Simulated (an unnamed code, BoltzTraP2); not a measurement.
# Band extrema and thermoelectric coefficients of AgI, part 2 of 4

Wanted: the gap, valleys, effective masses and constant-relaxation-time transport of AgI.

unnamed code; DFT LDA, scalar-relativistic, plane waves, PAW.

So far, gap on the ground-state mesh (eV): step 2 (a first look on a coarse mesh) 1.05; step 3 (relaxing cell and atoms, k-mesh 8×8×8, smearing width 0.02 eV) 1.06. The relaxed cell has a = 6.348 Å (conventional setting).

The database entry behind the starting cell differs from later determinations by our own check (about 0.3 % short), so it need not match the best structure at ambient conditions.

## (5) Bands over the whole zone

Transport needs the bands over the whole zone. They are solved at fixed density on 18×18×18 points, with empty bands.

input.yaml

```yaml
crystal:
  lattice:
    - [0.0, 3.1740117259, 3.1740117259]
    - [3.1740117259, 0.0, 3.1740117259]
    - [3.1740117259, 3.1740117259, 0.0]
  atoms:
    - { symbol: Ag, position: [0.0, 0.0, 0.0] }
    - { symbol: I, position: [0.75, 0.75, 0.75] }
kpoints:
  mp_grid: { grid: [8, 8, 8] }
  band_path:
    path:
      - [[0.0, 0.0, 0.0], [-0.5, -0.5, 0.0], [-0.375, -0.375, 0.25]]
      - [[-0.375, 0.0, 0.375], [0.0, 0.0, 0.0], [0.0, 0.0, 0.5], [-0.5, -0.25, 0.25], [-0.5, -0.5, 0.0]]
    npoints: 8
hamiltonian:
  xc: lda
scf:
  occupations: { method: gaussian, width: 0.01 }
  n_extra_bands: 8
output:
  eigenvalues: true
  boltztrap: { nscf_kmesh: [18, 18, 18] }
checkpoint:
  read: start.run
  write: ck
  compress: false
  write_wavefunctions: false
  write_every: 100000
```

Launch:

```console
> dft run input.yaml --threads 2 --pin off --max-ram 5120MiB --backend cpu --events-out ev --progress --plain --runs-dir out
```

Numbers of over 12 decimals in the logs are rounded to 6 here.

Output:

```text
[...]
Crystal: 2 atoms, lattice volume = 63.952 Å³
Basis set: ecut = 420 eV, 1243 PW (Γ)
Bands: 26, of which v1, the nominal top of the filled ones, is band 18 counted from 1 (17 counted from 0)
Symmetry: 24 space group operations
[...]
k-points: 29 of 512 (time reversal used)
[...]
Stability of the state it starts from, as read at its close in the unpolarized treatment: not read negative (Ritz values of 1 − χ₀K, real part plus size of imaginary part, from 1.1 to 2.4, by its mixing steps under the symmetry group of the SCF that read it)
[...]
SCF iter   3: F=-14814.308958 eV  HF=-14814.308958 eV  |F-HF|=3.82e-11  |Δ(HF+E_count)|=  1.51e-10  Δρ=4.80e-7  dr2=6.97e-11  ethr=1.22e-12  ⟨swp⟩=1.0  Hψ=1817  notcnv=0
SCF 1 converged in 3 iterations: F = -14814.308958 eV  dr2 = 6.97e-11
[...]
NSCF: frozen V_eff on 50 k-points
[...]
SCF converged after 3 iterations
Free energy (F): -14814.308958 eV
[...]
Internal energy: -14814.308958 eV  (E = F + TS)
E sigma→0 (E₀):  -14814.308958 eV
Fermi energy:    8.066487 eV
[...]
--- Band table (eV; the first three rows and the last of 29) ---
  k-point 0: bands = [... 14 lower, 4.1128, 7.5376, 7.5376, 7.5376, 8.5953, 13.0774, 13.0774, 13.0774, ... 4 higher]
  k-point 1: bands = [... 14 lower, 4.1078, 6.7315, 7.4084, 7.4084, 9.2971, 12.8490, 13.2686, 13.2686, ... 4 higher]
  k-point 2: bands = [... 14 lower, 4.1076, 5.6046, 7.1111, 7.1111, 9.9380, 13.0692, 13.5776, 13.5776, ... 4 higher]
  k-point 28: bands = [... 14 lower, 4.3566, 4.4926, 5.0363, 5.6698, 12.3454, 12.5238, 13.7625, 14.3601, ... 4 higher]
```

Wall time 14 s (2 threads of Arm Neoverse V2, shared host); peak memory 0.4 GiB.

The electronic bands at the labelled points (eV, zero at the Fermi level of the run; v1 is the highest filled band, c1 the lowest empty one):

```
    point     v4     v3     v2     v1    c1    c2    c3    c4
        Γ  -3.95  -0.53  -0.53  -0.53  0.53  5.01  5.01  5.01
  halfway  -3.90  -2.19  -1.59  -1.59  2.73  3.47  6.61  6.61
        X  -3.82  -3.45  -2.58  -2.58  2.70  3.14  7.96  9.20
  halfway  -3.78  -3.60  -2.70  -2.46  2.92  3.46  7.56  8.46
        U  -3.92  -3.63  -2.83  -2.16  3.16  4.37  7.02  7.49
jump to K  -3.92  -3.63  -2.83  -2.16  3.16  4.37  7.02  7.49
  halfway  -3.92  -2.62  -1.86  -0.98  2.65  4.78  5.33  5.71
        Γ  -3.95  -0.53  -0.53  -0.53  0.53  5.01  5.01  5.01
  halfway  -3.96  -2.46  -0.95  -0.95  1.87  5.00  5.51  5.51
        L  -3.92  -3.78  -1.36  -1.36  1.98  5.54  5.54  6.54
  halfway  -3.91  -3.67  -2.32  -1.79  3.25  4.62  5.88  7.00
        W  -3.71  -3.57  -3.03  -2.40  4.28  4.46  5.70  6.29
  halfway  -3.73  -3.63  -2.78  -2.47  3.32  3.60  7.19  7.41
        X  -3.82  -3.45  -2.58  -2.58  2.70  3.14  7.96  9.20
```

The electronic bands as a text plot (rows in eV, shown from -5.2 to 5.0 only):

```
    4.8 |++                ++++++  ++++++++++        ++
    4.4 |  ++             +      ++                    +++++
    3.9 |    +           +                              +   +
    3.5 |     ++       ++  +++                         +     ++
    3.1 |       +++++++++++   ++                      +       +++
    2.7 |     ++  +++++         +                    +         ++
    2.2 |    +                   ++               +++
    1.8 |                                  +++++++
    1.4 |  ++                      ++    ++
    1.0 | +                          +  +
    0.5 |+                            ++
    0.1 |
   -0.3 |
   -0.7 |****                    ***********
   -1.2 |  ***                *****      ** ******
   -1.6 |    ***            **     **             *****
   -2.0 |     ****        **    ***        *         * **
   -2.4 |       **********  *****           *         ** ********
   -2.9 |         *    *****  **             **         *******
   -3.3 |          ****     **                 *                *
   -3.7 |    ***************  ***               *****************
   -4.1 |**********       **********************    *********
   -4.6 |         *********                            **********
   -5.0 |*********         **********************************
         Γ           X  U|K            Γ         L        W     X
```

On this path the gap is direct, 1.06 eV, with the valence top at Γ and the conduction bottom at Γ.

## (6) Effective masses

Central differences along 13 directions give the curvature at each extremum. Two step lengths are used, which the caption names.

input.yaml, the sections that differ from step 5:

```yaml
kpoints:
  mp_grid: { grid: [8, 8, 8] }
output:
  eigenvalues: true
  eigenstates:
    kpoints:
      - [0.0, 0.0, 0.0]
      - [0.0, 0.004041277, 0.004041277]
      - [0.004041277, 0.0, 0.004041277]
      - [0.004041277, 0.004041277, 0.0]
      - [0.002857615, 0.002857615, 0.005715229]
      - [-0.002857615, 0.002857615, 0.0]
      - [0.002857615, 0.005715229, 0.002857615]
      - [-0.002857615, 0.0, 0.002857615]
      [... 98 more points cut here ...]
# crystal, hamiltonian, scf, checkpoint: as in step 5
```

Output:

```text
[...]
Crystal: 2 atoms, lattice volume = 63.952 Å³
Basis set: ecut = 420 eV, 1243 PW (Γ)
Bands: 26, of which v1, the nominal top of the filled ones, is band 18 counted from 1 (17 counted from 0)
Symmetry: 24 space group operations
[...]
k-points: 29 of 512 (time reversal used)
[...]
SCF iter   3: F=-14814.308958 eV  HF=-14814.308958 eV  |F-HF|=3.82e-11  |Δ(HF+E_count)|=  1.51e-10  Δρ=4.80e-7  dr2=6.97e-11  ethr=1.22e-12  ⟨swp⟩=1.0  Hψ=1817  notcnv=0
SCF 1 converged in 3 iterations: F = -14814.308958 eV  dr2 = 6.97e-11
[...]
SCF converged after 3 iterations
Free energy (F): -14814.308958 eV
[...]
Internal energy: -14814.308958 eV  (E = F + TS)
E sigma→0 (E₀):  -14814.308958 eV
Fermi energy:    8.066487 eV
[...]
--- Band table (eV; the first three rows and the last of 29) ---
  k-point 0: bands = [... 14 lower, 4.1128, 7.5376, 7.5376, 7.5376, 8.5953, 13.0774, 13.0774, 13.0774, ... 4 higher]
  k-point 1: bands = [... 14 lower, 4.1078, 6.7315, 7.4084, 7.4084, 9.2971, 12.8490, 13.2686, 13.2686, ... 4 higher]
  k-point 2: bands = [... 14 lower, 4.1076, 5.6046, 7.1111, 7.1111, 9.9380, 13.0692, 13.5776, 13.5776, ... 4 higher]
  k-point 28: bands = [... 14 lower, 4.3566, 4.4926, 5.0363, 5.6698, 12.3454, 12.5238, 13.7625, 14.3601, ... 4 higher]
```

Wall time 7.4 s (2 threads); peak memory 0.34 GiB.

This step gave:

```yaml
gap: 1.058 eV
least_direct_gap_at_the_extrema: 1.058 eV
```

Principal masses from central differences at 0.008 and 0.03 1/Å; none where several bands meet, where no mass tensor could be fitted or where the gap at the point is too small for a parabola. Band extrema:

```
      band  point  k1  k2  k3  valleys in the zone  degeneracy  E - E_VBM (eV)  direct gap there (eV)  m1 (m_e)  m2 (m_e)  m3 (m_e)  DOS mass of one valley (m_e)  conductivity mass (m_e)  non-parabolicity (1/eV)
conduction      Γ   0   0   0                    1           1           1.058                  1.058     0.133     0.133     0.133                         0.133                    0.133                        -
   valence      Γ   0   0   0                    1           3               0                  1.058         -         -         -                             -                        -                        -
```

Cartesian directions of the cell. Directional masses, by row:

```
      band  point  branch from the edge  offset from the edge (eV)  m along 100 (m_e)  m along 010 (m_e)  m along 001 (m_e)  m along 110 (m_e)  m along 101 (m_e)  m along 011 (m_e)  m along 111 (m_e)
conduction      Γ                     1                          0              0.133              0.133              0.133              0.133              0.133              0.133              0.133
   valence      Γ                     1                          0              0.627              0.627              0.627               2.56               2.56               2.56               1.26
   valence      Γ                     2                          0              0.627              0.627              0.627              0.626              0.626              0.626               1.26
   valence      Γ                     3                          0              0.156              0.156              0.156              0.132              0.132              0.132              0.125
```

Band alignment, in eV, zero at the valence-band maximum:

```
              energy (eV)
conduction Γ         1.06
   valence Γ         0.00
   valence Γ         0.00
   valence Γ         0.00
```

The refined gap is 1.058 eV, within a few meV of the value on the ground-state mesh. The valence top is threefold here, which spin–orbit coupling would split.

[end of part 2 of 4]

[Launcher and loader lines and one remark on files are left out of these logs.]

[Logs are printed without paths, hosts, clocks, repeated set-up lines and the standing remarks that a program may print on its own settings, such as how far it seeks lower states.]

[Hosts, paths, dates, database ids (printed as entryN), source tags and the programs' standing remarks are cut or masked in the printed files.]
